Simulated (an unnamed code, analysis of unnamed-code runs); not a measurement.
# K2TiF6 (P-3m1): V_F, q = +1, part 2 of 2

Wanted: the geometry of V_F at charge +1 in K2TiF6 (P-3m1), and the states that it brings. We take a cell of 54 host atoms with 1 F taken out.

unnamed code; plane-wave PAW DFT, r2SCAN; relaxation and single points of a defect supercell at fixed charge in a uniform background.

So far: Set-up; Geometry, r2SCAN.

## Step 3: Levels and charges at this geometry

Level of this step: plane-wave PAW DFT, r2SCAN; single point of a charged defect supercell on the structure relaxed with r2SCAN; PAW set soft_1 (unnamed code).

This run also reports how far each state near the gap is spread.

qp1.point/input.yaml

```yaml
crystal:
  checkpoint: "../qp1.relax_smeared.run"
  host: checkpoint
total_charge: 1
basis:
  ecutwfc: 500
  xc_grid: 2
hamiltonian:
  xc: r2scan
  pseudopotentials: { kind: paw, paw: { folder: soft_1 } }
kpoints:
  mp_grid: { grid: [1, 1, 1] }
scf:
  occupations: { method: fermi_dirac, width: 0.01 }
  max_iter: 60
output:
  forces: true
  eigenvalues: true
  charged_corrections:
    epsilon: [2.35, 2.35, 2.3]
    static_epsilon: [9.48, 9.48, 10.72]
    defect_position: [0.666667, 0.490974, 0.386707]
  eigenstates: { localisation: true }
  populations: true
  band_densities: [{ bands: [v1, v1] }, { bands: [c1, c1] }]
  write_density: true
  write_potential: true
  volumetric_format: npy
  elf: true
checkpoint:
  read: "../qp1.relax_smeared.run"
  write: "../qp1.point.run"
  compress: false
  write_wavefunctions: false
  write_every: 100000
```

The run is started by

```sh
> dft run input.yaml --threads 4 --pin off --max-ram 11304MiB --backend cpu --events-out ev --progress --plain --runs-dir out
```

Numbers of over 12 decimals in the logs are rounded to 6 here.

Output:

```text
[...]
crystal.checkpoint: the structure is that of <dir>, a `relax` run, at its step 22: its result, under r2scan at a charge of 1 e; 53 atoms read, 0 with a starting moment; crystal.structure_sha256 for this input is
[...]
Crystal: 53 atoms, lattice volume = 777.746 Å³
Basis set: ecut = 500 eV, 19761 PW (Γ), exchange–correlation on 150×150×144 points (8 copies of the dense FFT grid, shifted against one another)
Bands: 265, of which v1, the nominal top of the filled ones, is band 212 counted from 1 (211 counted from 0)
Symmetry: 1 space group operations
[...]
k-points: 1
[...]
Stability of the state it starts from, as read at its close in the unpolarized treatment: not read negative (Ritz values of 1 − χ₀K, real part plus size of imaginary part, from 0.98 to 1.3, by its mixing steps under no symmetry)
[...]
SCF iter   1: F=—  HF=-61967.732371 eV  |F-HF|=—  |Δ(HF+E_count)|=         —  Δρ=8.11e-7  dr2=4.63e-9  dr2_τ=4.19e-10  ethr=3.46e-12  ⟨swp⟩=4.0  Hψ=664  notcnv=0
[...]
SCF iter   2: F=-61967.732371 eV  HF=-61967.732371 eV  |F-HF|=2.27e-9  |Δ(HF+E_count)|=   2.87e-9  Δρ=4.95e-7  dr2=2.25e-9  dr2_τ=1.41e-10  ethr=1.09e-12  ⟨swp⟩=6.0  Hψ=1115  notcnv=0
SCF 1 converged in 2 iterations: F = -61967.732371 eV  dr2 = 2.25e-9
[...]
SCF converged after 2 iterations
Free energy (F): -61967.732371 eV
[...]
Internal energy: -61967.732371 eV  (E = F + TS)
E sigma→0 (E₀):  -61967.732371 eV
Fermi energy:    3.582879 eV
[...]
--- Forces (eV/Å), atoms counted from 1 ---
  atom   1  K      0.00021759     0.00094470     0.00007175
  atom   2  K     -0.00093700    -0.00070659    -0.00002230
  [... 3 atoms left out ...]
  atom   6  K     -0.00093387     0.00046514    -0.00003581
  [... 4 atoms left out ...]
  atom  11  F      0.00028811     0.00000017     0.00000480
  atom  12  F     -0.00013442     0.00028308     0.00004100
  [... 3 atoms left out ...]
  atom  16  F      0.00008662     0.00010289     0.00021222
  atom  17  F      0.00021998    -0.00047650    -0.00001689
  [... 2 atoms left out ...]
  atom  20  F     -0.00034188     0.00043304     0.00056923
  [... 1 atom left out ...]
  atom  22  F     -0.00018628    -0.00005459     0.00000371
  [... 12 atoms left out ...]
  atom  35  Ti    -0.00230950     0.00020898     0.00090592
  [... 11 atoms left out ...]
  atom  47  F      0.00017452    -0.00108673    -0.00045307
  [... 1 atom left out ...]
  atom  49  F      0.00101761     0.00090706    -0.00061477
  [... 4 atoms left out ...]
  max |Σ_I F_I| component: 3.45e-3 eV/Å
[...]
F Makov-Payne    = n/a  (the rows are of the electrons' constant alone; dft place-levels tells what screens the charge)
[...]
--- Band table (eV) ---
[...]
--- Löwdin populations: 53 sites ---
  site symbol       q [e]
     0      K      8.1441
     1      K      8.1423
  [... 3 atoms left out ...]
     5      K      8.1401
  [... 4 atoms left out ...]
    10      F      7.5456
    11      F      7.5061
  [... 3 atoms left out ...]
    15      F      7.4468
    16      F      7.5387
  [... 2 atoms left out ...]
    19      F      7.5457
  [... 1 atom left out ...]
    21      F      7.5400
  [... 12 atoms left out ...]
    34     Ti     10.2625
  [... 11 atoms left out ...]
    46      F      7.4811
  [... 1 atom left out ...]
    48      F      7.5059
  [... 4 atoms left out ...]
  spilling = 0.002659 (of n_electrons = 424.000000)
--- Band densities, each state counted as filled ---
  window                                       electrons  max residual (eV)  cut levels
  bands: [v1, v1]                               2.000000             3.2e-9           0
  bands: [c1, c1]                               2.000000             2.2e-5           0
```

Elapsed: 7.4 s, on 4 threads of Arm Neoverse V1, shared host; peak memory 1.2 GiB; 27 s of CPU time.

States next to the filling edge at the first k-point, on the run's own zero (eigenstates.tsv). The participation number counts the atoms that a state is spread over, of 53; bands count from 0.

```csv
spin,band,energy (eV),occupation,participation,largest share on,share
both,206,1.031,2.00,17.6,F24,0.08
both,207,1.053,2.00,16.5,F37,0.10
both,208,1.078,2.00,13.8,F25,0.12
both,209,1.104,2.00,15.9,F45,0.12
both,210,1.110,2.00,18.6,F10,0.11
both,211,1.114,2.00,17.3,F13,0.10
both,212,6.044,0.00,1.6,Ti35,0.78
both,213,6.161,0.00,1.6,Ti35,0.78
both,214,6.609,0.00,1.8,Ti9,0.74
both,215,6.618,0.00,1.8,Ti9,0.73
both,216,6.622,0.00,2.2,Ti9,0.67
```

Under r2SCAN at the zone centre alone, the highest filled state is spread over 17 of 53 atoms, and the lowest empty one, 4.93 eV above it, is spread over 2 of 53 atoms.

Löwdin populations of the atoms near the centre, and their excess over far atoms of the same element, which can also hold differences between inequivalent host sites (the log counts sites from 0):

```csv
atom,distance from the centre (Å),electrons,excess
F47,1.41,7.481,-0.058
Ti35,2.06,10.263,-0.001
F49,2.57,7.506,-0.034
F16,2.62,7.447,-0.093
F12,2.85,7.506,-0.033
F22,2.88,7.540,0.000
F20,2.88,7.546,0.006
K6,2.90,8.140,-0.003
```

Smooth density of the highest filled band in the bc plane at fractional x = 0.667, through the centre, with atoms of K and Ti and F within 0.45 Å of it.

Ten steps, logarithmic in the rise over the least value, from '0' (-0.01 × 1e-2 Å⁻³) to '9' (1.14 × 1e-2 Å⁻³), each cell a mean:
```
1111111111111111111111111111
1111111111112343111111111111
1111011111125994111011111111
1111111111125762111111111111
1111111111112321111111111111
1111111111111111111111111111
1111111111111111121121122211
1111243211111111232221123321
0113564211111111232221233322
0112442111111111111111223212
1111211111111221111111122211
1111111111112322111111111111
1111111111111221111111111111
1111111111111111112111121111
2211101111111111112012221111
2321111111111111111112211111
1211111111111111111111211122
1111111111111111111111111111
1111111111111111111111111111
1111222111111111111111111111
1113784111111101111111111111
1114994111111101111111111111
1112442111111111111111111111
1111111111111111111111111111
```
Columns run along b (9.9 Å), rows up along c (9.2 Å). Atoms in or near the plane, at fractional coordinates: K at (0.99, 0.34), K at (0.67, 0.14), Ti at (0.34, 0.00), F at (0.18, 0.11), K at (0.00, 0.86), K at (0.68, 0.66), Ti at (0.31, 0.50), F at (0.49, 0.88), F at (0.18, 0.63).

Smooth density of the lowest empty band in the bc plane at fractional x = 0.667, through the centre, with atoms of K and Ti and F within 0.45 Å of it.

Values in units of 1e-1 Å⁻³, 13 rows by 16 columns, each cell a mean:
```
0.0 0.0 0.0 0.0 0.0 0.0 0.0 0.0 0.0 0.0 0.0 0.0 0.0 0.0 0.0 0.0
0.0 0.0 0.0 0.0 0.0 0.0 0.0 0.0 0.0 0.0 0.0 0.0 0.0 0.0 0.0 0.0
0.0 0.0 0.0 0.0 0.0 0.0 0.0 0.0 0.0 0.0 0.0 0.0 0.0 0.0 0.0 0.0
0.0 0.0 0.0 0.1 0.0 0.0 0.0 0.0 0.0 0.0 0.0 0.0 0.0 0.0 0.0 0.0
0.0 0.0 0.4 0.5 0.2 0.6 0.2 0.0 0.0 0.0 0.0 0.0 0.0 0.0 0.0 0.0
0.0 0.0 0.1 0.1 2.8 6.7 0.5 0.0 0.0 0.0 0.0 0.0 0.0 0.0 0.0 0.0
0.0 0.0 0.0 0.2 7.2 9.7 0.2 0.0 0.0 0.0 0.0 0.0 0.0 0.0 0.0 0.0
0.0 0.0 0.0 0.1 3.8 4.4 0.1 0.0 0.0 0.0 0.0 0.0 0.0 0.0 0.0 0.0
0.0 0.0 0.0 0.0 0.2 0.2 0.0 0.0 0.0 0.0 0.0 0.0 0.0 0.0 0.0 0.0
0.0 0.0 0.0 0.0 0.0 0.0 0.0 0.0 0.0 0.0 0.0 0.0 0.0 0.0 0.0 0.0
0.0 0.0 0.0 0.0 0.0 0.0 0.0 0.0 0.0 0.0 0.0 0.0 0.0 0.0 0.0 0.0
0.0 0.0 0.0 0.0 0.0 0.0 0.0 0.0 0.0 0.0 0.0 0.0 0.0 0.0 0.0 0.0
0.0 0.0 0.0 0.0 0.0 0.0 0.0 0.0 0.0 0.0 0.0 0.0 0.0 0.0 0.0 0.0
```
Columns run along b (9.9 Å), rows up along c (9.2 Å). Atoms in or near the plane, at fractional coordinates: K at (0.99, 0.34), K at (0.67, 0.14), Ti at (0.34, 0.00), F at (0.18, 0.11), K at (0.00, 0.86), K at (0.68, 0.66), Ti at (0.31, 0.50), F at (0.49, 0.88), F at (0.18, 0.63).

Valence density in the bc plane at fractional x = 0.667, through the centre, with atoms of K and Ti and F within 0.45 Å of it. It is the smooth field of the valence electrons, not physical close to the nuclei.

Ten steps, logarithmic in the rise over the least value, from '_' (0 e/Å³) to '@' (12 e/Å³), each cell a mean:
```
--::..____....==##@@%%**======::..__________________::--
**++--..____..::==**++==++####++::________________::==**
####==::____......::::==##@@@@##--..____________..--**##
####++::______....__..--**%%%%**::______________..--**##
**++--..______________..--====--..__......________::++**
==--..........__________..........::--==--..______..::--
......::====--..________________::==******==..________..
____..==##%%**--..____________..--**######++::__________
____::++@@@@%%++::..__________..--**######++::__________
____..==##%%##======::..........::==****++--..__________
____..::==++==**%%%%**--::--::....::----::..____________
________..::==##@@@@##==----::..________________________
::..______..--##%%%%##==----::..____________________..::
++--..____..::==****==::......____________________::==++
##++--..____..::::::..__________________________..==**##
##**==..____......______________________________::++####
##++--..________________________________________..==**##
++--..____________________________..::::..________::==++
::......::::..__________________::==++++==::________..::
____..--++**==::..____..______..--**####**==..__________
____::++%%@@##==::..........__..==**######==..__________
____::**@@@@##==--==--::....__..--++####**==..__________
____..==**##++==##%%##++::..____..--==++--::____________
______..::----++%%@@@@**--......__........______________
```
Columns run along b (9.9 Å), rows up along c (9.2 Å). Atoms in or near the plane, at fractional coordinates: K at (0.99, 0.34), K at (0.67, 0.14), Ti at (0.34, 0.00), F at (0.18, 0.11), K at (0.00, 0.86), K at (0.68, 0.66), Ti at (0.31, 0.50), F at (0.49, 0.88), F at (0.18, 0.63).

## Step 4: Results

```json
{
 "charge": "+1",
 "total moment": "none, the run has no spin polarisation",
 "energy gained in the first finished relaxation of this state as set up": "2.07 eV, from the randomly displaced start",
 "largest displacement from the ideal sites": "1.23 Å",
 "atoms nearest to the centre": "F 1.41, Ti 2.06, F 2.57, F 2.62, F 2.85, F 2.88, F 2.88, K 2.90, F 2.94 Å",
 "highest filled state at the first k-point": "spread over 17 of 53 atoms",
 "lowest empty state at the first k-point": "4.93 eV above it, spread over 2 of 53 atoms"
}
```

In words: At charge +1 the cell relaxes by 2.07 eV from its start (a figure that depends in part on that start) in its first finished relaxation; after the last one (r2SCAN) atoms stand up to 1.23 Å from the ideal sites; at the first k-point the highest filled state is spread over 17 of 53 atoms and the lowest empty one lies 4.93 eV above it. The energy fell by 2.068 eV from the randomly displaced start; against the sites as typed, F47 ends farthest off, by 1.23 Å, once the mean shift is taken out. What this leaves open: sampling at the zone centre alone can move energies of charged and open-shell states by tenths of an eV or more in cells of this size; r2SCAN makes the gap too small and tends to spread out bound carriers.

[Logs are printed without paths, hosts, clocks, repeated set-up lines and the standing remarks that a program may print on its own settings, such as how far it seeks lower states.]

[Hosts, paths, dates, database ids (printed as entryN), source tags and the programs' standing remarks are cut or masked in the printed files.]

[A defect's name tells the site on which it was built; relaxed atoms can leave that site.]

[For some hosts the program warned that the k-mesh of the response run may be too coarse for force constants and the static dielectric constant; such warnings are not shown here.]
